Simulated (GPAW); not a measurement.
# Se K ELNES/XANES of Cu2Se (Berzelianite, F-43m) from DFT, part 2 of 2

What does one-electron theory with a core hole give for the Se K edge of Cu2Se (Berzelianite, F-43m)?

GPAW 26.7.0; X-ray absorption from dipole matrix elements to empty bands, plane-wave PAW PBE.

So far. Step 2 (Ground state of the crystal): The mesh shows no gap, so the system is treated as a metal and the core electron is put at the Fermi level (neutral cell). Step 3 (Spectrum without a core hole, Se atom 1): Main maxima below 30 eV (height): 5.0 eV (2.00), 15.4 eV (0.92) and 24.8 eV (0.94). A K edge sees empty p states on the absorber.

The database entry behind the starting cell is an old determination (1945), so it need not match the best structure at ambient conditions.

### 5. Spectrum with XCH, Se atom 1

The holes are 5.8 Å apart. In GPAW the data set carries the hole's charge, so charge=0 means a charged cell and charge=-1 a neutral one. The excited electron is kept in the cell, where it fills the lowest empty states and screens the hole. After the field has converged, empty bands are computed with the density fixed and the dipole matrix elements are summed.

xas.py

```python
import numpy as np
from ase import Atoms
from ase.parallel import parprint, paropen
from gpaw import GPAW, PW, FermiDirac, Mixer, MixerDif, setup_paths
from gpaw.test import gen
setup_paths.insert(0, '.')
gen('Se', name='fch1s', xcname='PBE', corehole=(1, 0, 1), write_xml=True)
from gpaw.mpi import world
world.barrier()

atoms = Atoms('Se4Cu8',
    cell=[[0, 0, 5.84],
     [5.84, 0, 0],
     [0, 5.84, 0]],
    scaled_positions=[[0, 0, 0],
     [0, 0.5, 0.5],
     [0.5, 0.5, 0],
     [0.5, 0, 0.5],
     [0.5, 0.5, 0.5],
     [0.5, 0, 0],
     [0, 0, 0.5],
     [0, 0.5, 0],
     [0.75, 0.75, 0.75],
     [0.75, 0.25, 0.25],
     [0.25, 0.25, 0.75],
     [0.25, 0.75, 0.25]],
    pbc=True)
atoms.calc = calc = GPAW(legacy_gpaw=True, mode=PW(430, force_complex_dtype=True), xc='PBE', setups={0: 'fch1s'},
    kpts={'size': (4, 4, 4), 'gamma': True}, occupations=FermiDirac(0.1),
    charge=-1, mixer=Mixer(0.1, 5, 50), maxiter=150,
    convergence={'density': 0.0001, 'eigenstates': 1e-6}, txt='scf.txt')
energy = atoms.get_potential_energy() + calc.get_reference_energy()
ef = calc.get_fermi_level()
out = dict(energy=energy, fermi=ef, forces=atoms.get_forces().tolist())
parprint(f'all-electron energy {energy:.4f} eV, Fermi level {ef:.4f} eV')
ev = np.array([[calc.get_eigenvalues(k, s) for k in range(len(calc.get_ibz_k_points()))] for s in range(calc.get_number_of_spins())])
out['homo'], out['lumo'], out['counts'] = ev[ev < ef].max(), ev[ev > ef].min(), sorted(set((ev < ef).sum((0, 2)).tolist()))
out['filled'] = (ev[:, 0] < ef).sum(1).tolist()

from ase.units import Ha
from gpaw.xas import dipole_matrix_elements
nb = int(calc.get_number_of_electrons() / 2) + 121
top, nb = nb, nb + 8 + nb // 12
nscf = calc.fixed_density(kpts={'size': (5, 5, 5), 'gamma': True}, nbands=nb,
    convergence={'bands': top, 'eigenstates': 5e-3}, maxiter=60, txt='nscf.txt')
cell = atoms.cell.array
ops = [cell.T @ U.T @ np.linalg.inv(cell.T) for U in nscf.wfs.kd.symmetry.op_scc]
E = np.arange(-6, 34, 0.1)
fwhm = np.interp(E, [4, 25], [2.33, 3.5])
Y, X, zero, highest = 0, 0, 1e9, 1e9
for spin in range(nscf.get_number_of_spins()):
    wfs = nscf.wfs
    mine = wfs.bd.get_slice()  # this rank's bands
    A = dipole_matrix_elements(wfs.setups[0])
    eps = np.zeros((wfs.kd.nibzkpts, nb))
    d = np.zeros((3, A.shape[1], wfs.kd.nibzkpts, nb), complex)
    for kpt in wfs.kpt_u:
        if kpt.s == spin and 0 in kpt.P_ani:
            eps[kpt.k, mine] = kpt.eps_n * Ha
            d[:, :, kpt.k, mine] = (kpt.weight * wfs.nspins / 2) ** 0.5 * np.inner(A, kpt.P_ani[0])
    world.sum(eps)
    world.sum(d)
    T = np.einsum('amkn,bmkn->abkn', d, d.conj()).real
    T = sum(np.einsum('ai,ijkn,bj->abkn', R, T, R) for R in ops) / len(ops)
    empty = eps > ef
    zero, highest = min(zero, eps[empty].min()), min(highest, eps[:, top - 1].min())
    lines = [(eps, T, empty)] if spin == 0 else lines + [(eps, T, empty)]
for eps, T, empty in lines:
    f = np.einsum('aakn->akn', T).reshape(3, -1)
    x = eps.ravel() - zero
    w = np.interp(x, E, fwhm) / 2.35482
    g = np.exp(-0.5 * ((E[:, None] - x) / w) ** 2) / (w * (2 * np.pi) ** 0.5)
    Y = Y + (f * empty.ravel()) @ g.T
    X = X + (f * ~empty.ravel()) @ g.T
out.update(E=E.round(2).tolist(), xas=Y.tolist(), xes=X.tolist(), zero=zero, valid=highest - zero, nk=len(eps), nb=nb)
for i in range(0, len(E), 10):
    parprint(f'{E[i]:7.2f}', *(f'{v:10.3e}' for v in Y[:, i]))
import json
with paropen('out.json', 'w') as f:
    json.dump(out, f)
```

Command:

```sh
$ OMP_NUM_THREADS=1 mpirun -n 4 gpaw python xas.py
```

Numbers of over 12 decimals in the logs are rounded to 6 here.

What it wrote:

```text
Input parameters:
  charge: -1
  convergence: {density: 0.0001,
                eigenstates: 1e-06}
  kpts: {gamma: True,
         size: (4, 4, 4)}
  maxiter: 150
  mixer: {backend: pulay,
          beta: 0.1,
          method: separate,
          nmaxold: 5,
          weight: 50}
  mode: {ecut: 430.0,
         force_complex_dtype: True,
         name: pw}
  occupations: {fixmagmom: False,
                name: fermi-dirac,
                width: 0.1}
  setups: {0: fch1s}
  xc: PBE

Initialize ...

[... PAW data sets ...]

Reference energy: -611882.436341  # eV

Spin-paired calculation

[... convergence settings ...]
Symmetries present (total): 24
  [... symmetry matrices ...]

64 k-points: 4 x 4 x 4 Monkhorst-Pack grid + [1/8,1/8,1/8]
10 k-points in the irreducible part of the Brillouin zone
       k-points in crystal coordinates                weights
   0:     0.00000000    0.00000000    0.00000000          1/64
   1:     0.25000000    0.00000000    0.00000000          6/64
   2:     0.25000000    0.25000000    0.00000000         12/64
   3:     0.25000000    0.25000000    0.25000000          8/64
   4:     0.50000000    0.00000000    0.00000000          3/64
   5:     0.50000000    0.25000000    0.00000000         12/64
   6:     0.50000000    0.25000000    0.25000000         12/64
   7:     0.50000000    0.50000000    0.00000000          3/64
   8:     0.50000000    0.50000000    0.25000000          6/64
   9:     0.50000000    0.50000000    0.50000000          1/64

Wave functions: Plane wave expansion
  Cutoff energy: 430.000 eV
  Number of coefficients (min, max): 3959, 4076
  Pulay-stress correction: 0.000000 eV/Ang^3 (de/decut=0.000000)
  Using FFTW library
  Wavefunction extrapolation:
    Improved wavefunction reuse through dual PAW basis

Occupation numbers: Fermi-Dirac:
  width: 0.1000  # eV

Eigensolver
   Davidson(niter=2)

Densities:
  Coarse grid: 28*28*28 grid
  Fine grid: 56*56*56 grid
  Total Charge: 0.000000

Density mixing:
  Method: separate
  Backend: pulay
  Linear mixing parameter: 0.1
  old densities: 5
  Width of damping distribution: 1.1
  Damping of long wavelength oscillations: 50

[... Hamiltonian set-up ...]
Number of atoms: 12
Number of atomic orbitals: 88
Number of bands in calculation: 72
Number of valence electrons: 113
Bands to converge: occupied

... initialized

Initializing position-dependent things.

Density initialized from atomic densities
Creating initial wave functions:
  72 bands from LCAO basis set

                     Cu
            Cu
         Se     Cu
             Cu
       Cu      Se
                   Cu
         Cu     Se
       Se      Cu

Atomic positions and initial magnetic moments

Positions:
   0 Se     0.000000    0.000000    0.000000    ( 0.0000,  0.0000,  0.0000)
   1 Se     2.920000    2.920000    0.000000    ( 0.0000,  0.0000,  0.0000)
   2 Se     2.920000    0.000000    2.920000    ( 0.0000,  0.0000,  0.0000)
   3 Se     0.000000    2.920000    2.920000    ( 0.0000,  0.0000,  0.0000)
   4 Cu     2.920000    2.920000    2.920000    ( 0.0000,  0.0000,  0.0000)
   5 Cu     0.000000    0.000000    2.920000    ( 0.0000,  0.0000,  0.0000)
   6 Cu     0.000000    2.920000    0.000000    ( 0.0000,  0.0000,  0.0000)
   7 Cu     2.920000    0.000000    0.000000    ( 0.0000,  0.0000,  0.0000)
   8 Cu     4.380000    4.380000    4.380000    ( 0.0000,  0.0000,  0.0000)
   9 Cu     1.460000    1.460000    4.380000    ( 0.0000,  0.0000,  0.0000)
  10 Cu     1.460000    4.380000    1.460000    ( 0.0000,  0.0000,  0.0000)
  11 Cu     4.380000    1.460000    1.460000    ( 0.0000,  0.0000,  0.0000)

Unit cell:
           periodic     x           y           z      points  spacing
  1. axis:    yes    0.000000    0.000000    5.840000    28     0.2086
  2. axis:    yes    5.840000    0.000000    0.000000    28     0.2086
  3. axis:    yes    0.000000    5.840000    0.000000    28     0.2086

  Lengths:   5.840000   5.840000   5.840000
  Angles:   90.000000  90.000000  90.000000

Effective grid spacing dv^(1/3) = 0.2086

iter:   1   -60.086145
iter:   2   -54.142104   -1.09  -1.19
iter:   3   -52.145131   -1.30  -1.41
iter:   4   -51.938706   -2.23  -1.60
iter:   5   -51.873605   -2.85  -1.73
iter:   6   -51.835426   -3.11  -1.89
iter:   7   -51.826522c  -3.32  -2.68
iter:   8   -51.826956c  -4.03  -2.97
iter:   9   -51.826673c  -4.17  -3.16
iter:  10   -51.825872c  -4.91  -3.55
iter:  11   -51.825768c  -4.84  -3.72
iter:  12   -51.825764c  -6.64c -3.85
iter:  13   -51.825821c  -5.28  -3.89
iter:  14   -51.825807c  -7.06c -4.30c

Converged after 14 iterations.

Dipole moment: (-0.000000, -0.000000, -0.000000) |e|*Ang

Energy contributions relative to reference atoms: (reference = -611882.436341)

Kinetic:        -14.928766
Potential:       +0.170606
External:        +0.000000
XC:             -37.932193
Entropy (-ST):   -0.061258
Local:           +0.895175
SIC:             +0.000000
--------------------------
Free energy:    -51.856436
Extrapolated:   -51.825807

Showing only first 2 kpts
 Kpt  Band  Eigenvalues  Occupancy
  0    54      6.36920    1.99989
  0    55      6.36920    1.99989
  0    56      6.36920    1.99989
  0    57      6.67379    1.99764

  1    54      6.25710    1.99996
  1    55      6.25710    1.99996
  1    56      6.89644    1.97836
[...]
Fermi level: 7.34797

No gap
No difference between direct/indirect transitions

Forces in eV/Ang:
  0 Se    0.00000   -0.00000    0.00000
  1 Se    0.00000    0.00000    0.00000
  2 Se    0.00000    0.00000   -0.00000
  3 Se    0.00000    0.00000    0.00000
  4 Cu    0.00000    0.00000    0.00000
  5 Cu    0.00000    0.00000    0.00000
  6 Cu   -0.00000    0.00000    0.00000
  7 Cu    0.00000   -0.00000    0.00000
  8 Cu   -0.32161   -0.32161   -0.32161
  9 Cu    0.32161    0.32161   -0.32161
 10 Cu    0.32161   -0.32161    0.32161
 11 Cu   -0.32161    0.32161    0.32161
Scalar-relativistic atomic PBE calculation for Se (Selenium, Z=34)
Core hole in 1s state (1s occupation: 1.0)
600 radial gridpoints.
|------------------------------------------------|
|------------------------------------------------|
[... the atom generator's iteration count ...]

Energy contributions:
-------------------------
Kinetic:    +1995.332652
XC:           -77.338929
Potential:  -3880.415820
-------------------------
Total:      -1962.422097

state      eigenvalue         ekin         rmax
-----------------------------------------------
1s^1.0 :  -474.645999   596.265971        0.029
2s^2.0 :   -62.888667   119.745014        0.161
2p^6.0 :   -56.461753   117.818727        0.128
3s^2.0 :    -8.979962    28.652734        0.489
3p^6.0 :    -6.776424    26.375695        0.482
3d^10.0:    -2.889029    21.572423        0.430
4s^2.0 :    -1.099374     4.413458        1.422
4p^4.0 :    -0.643622     3.138376        1.627
-----------------------------------------------
(units: Bohr and Hartree)

Generating PAW setup
Kinetic energy of the core from tauc = 1996.400626
Cutoffs:
rc(s)=1.600
rc(p)=1.900
rc(d)=1.600
rc(vbar)=1.440
rc(comp)=1.600
rc(nct)=1.900

Kinetic energy of the core states: 1973.952231
Charge: 1.0
Core electrons: 27.0
Valence electrons: 6.0
Pseudo-core charge: 0.683671
Shape function alpha=3.906
Pseudo-electron charge 7.110734
state    eigenvalue         norm
--------------------------------
4s(2) :    -1.099374     1.141074
*s    :    -0.099374
4p(4) :    -0.643622     1.036229
*p    :     0.356378
*d    :     0.000000
--------------------------------

Diagonalizing with gridspacing h=0.050

state   all-electron     PAW
-------------------------------
4s:      -1.099374    -1.100023
4p:      -0.643622    -0.644201
*d:                   -0.133486
*f:                   -0.018142
-------------------------------
all-electron energy -611934.2621 eV, Fermi level 7.3480 eV
[...]
31.00  8.634e-08  8.634e-08  8.634e-08
  32.00  8.055e-08  8.055e-08  8.055e-08
  33.00  7.824e-08  7.824e-08  7.824e-08
```

Run time: 39 s. Hardware: 4 MPI ranks of AMD EPYC 7R43, shared host; peak memory 0.29 GiB; 2.6 min of CPU time.

The Se K spectrum, Se atom 1, excited-electron core hole (neutral cell) (energy from the lowest empty level; intensity scaled to a mean of 1 over the first 20 eV):

```
E (eV)  intensity
  -2.0       0.03
  -1.5       0.09
  -1.0       0.20
  -0.5       0.39
   0.0       0.62
   0.5       0.84
   1.0       1.02
   1.5       1.20
   2.0       1.40
   2.5       1.63
   3.0       1.84
   3.5       1.99
   4.0       2.04
   4.5       1.97
   5.0       1.81
   5.5       1.61
   6.0       1.38
   6.5       1.12
   7.0       0.86
   7.5       0.65
   8.0       0.49
   8.5       0.41
   9.0       0.38
   9.5       0.40
  10.0       0.46
  10.5       0.54
  11.0       0.63
  11.5       0.73
  12.0       0.82
  12.5       0.88
  13.0       0.93
  13.5       0.96
  14.0       0.98
  14.5       0.99
  15.0       0.97
  15.5       0.93
  16.0       0.87
  16.5       0.81
  17.0       0.77
  17.5       0.75
  18.0       0.74
  18.5       0.76
  19.0       0.78
  19.5       0.82
  20.0       0.87
  20.5       0.91
  21.0       0.95
  21.5       0.98
  22.0       0.99
  22.5       1.00
  23.0       1.00
  23.5       1.00
  24.0       1.00
  24.5       0.99
  25.0       0.97
  25.5       0.95
  26.0       0.93
  26.5       0.91
  27.0       0.91
  27.5       0.93
  28.0       0.96
  28.5       1.00
  29.0       1.03
  29.5       1.05
  30.0       1.04
  30.5       1.01
  31.0       0.97
  31.5       0.94
  32.0       0.91
```

Main maxima below 30 eV (height): 4.0 eV (2.04), 14.4 eV (0.99), 23.4 eV (1.00) and 29.6 eV (1.05). 

### 6. What the core hole does

Both curves are counted from their own zero, so only the shift of weight within the empty states shows.

```
E (eV)  no hole   XCH
  -2.0     0.01  0.03
  -1.0     0.09  0.20
   0.0     0.35  0.62
   1.0     0.74  1.02
   2.0     1.04  1.40
   3.0     1.39  1.84
   4.0     1.81  2.04
   5.0     2.00  1.81
   6.0     1.84  1.38
   7.0     1.52  0.86
   8.0     1.08  0.49
   9.0     0.63  0.38
  10.0     0.46  0.46
  11.0     0.50  0.63
  12.0     0.62  0.82
  13.0     0.76  0.93
  14.0     0.87  0.98
  15.0     0.91  0.97
  16.0     0.91  0.87
  17.0     0.86  0.77
  18.0     0.75  0.74
  19.0     0.68  0.78
  20.0     0.71  0.87
  21.0     0.79  0.95
  22.0     0.86  0.99
  23.0     0.90  1.00
  24.0     0.92  1.00
  25.0     0.93  0.97
  26.0     0.89  0.93
  27.0     0.82  0.91
  28.0     0.81  0.96
  29.0     0.90  1.03
  30.0     0.99  1.04
  31.0     0.97  0.97
  32.0     0.88  0.91
```

With each curve scaled to its own mean, the area from −2 to 6 eV with the hole is 9.7 against 8.4, and the centre of weight from −1 to 20 eV moves by -0.2 eV: the hole pulls the absorber's empty states down.

### 7. Summary of results

```json
{
  "absorber and edge": "Se K, atom 1 of the ground-state input (counted from 1)",
  "surroundings": "4 Cu at 2.53 Å and 6 Cu at 2.92 Å (10-fold, site symmetry -43m)",
  "highest intensity below 24 eV": "4.0 eV above the zero, height 2.04"
}
```

In words: The Se K edge of atom 1, with 4 Cu at 2.53 Å and 6 Cu at 2.92 Å (10-fold, site symmetry -43m), has its highest intensity of the first 24 eV at 4.0 eV above the zero, 2.0 times the mean level of the first 20 eV (Gaussian full width 2.33 eV up to 4 eV, rising linearly to 3.5 eV at 25 eV). With each curve scaled to its own mean, the area from −2 to 6 eV with the hole is 9.7 against 8.4, and the centre of weight from −1 to 20 eV moves by -0.2 eV: the hole pulls the absorber's empty states down. 1 further run of this session is left out of this account as redundant. The script folds with a Gaussian, whereas the core hole's own line is a Lorentzian, so the onset is too steep and the first peak too high. The unit cell's mesh shows no gap over 0.35 eV. That is right for a metallic compound; for a small-gap or correlated insulator it would be the fault of the functional or of the assumed magnetic order, and the hole would be screened too well. The holes are only 5.8 Å apart, so the shape is probably not converged with cell size; no larger cell was run here. Lifetime broadening is put in by hand, and intensities beyond about 20 eV depend on it and on the partial waves. The structure is a published determination, not relaxed.

[Banner, clock and machine lines of the logs are left out without a mark of their own.]

[Logs are printed without paths, hosts, clocks, repeated set-up lines and the standing remarks that a program may print on its own settings, such as how far it seeks lower states.]

[Hosts, paths, dates, database ids (printed as entryN), source tags and the programs' standing remarks are cut or masked in the printed files.]

[Lists of maxima count a maximum above −3 eV only where it reaches 4 % of the highest in the window and stands out from its surroundings by 2 % of it (1.5 % where it reaches 55 %); shoulders and weaker maxima are passed over, and of the rest the first, up to two pre-edge ones and the few strongest are named.]
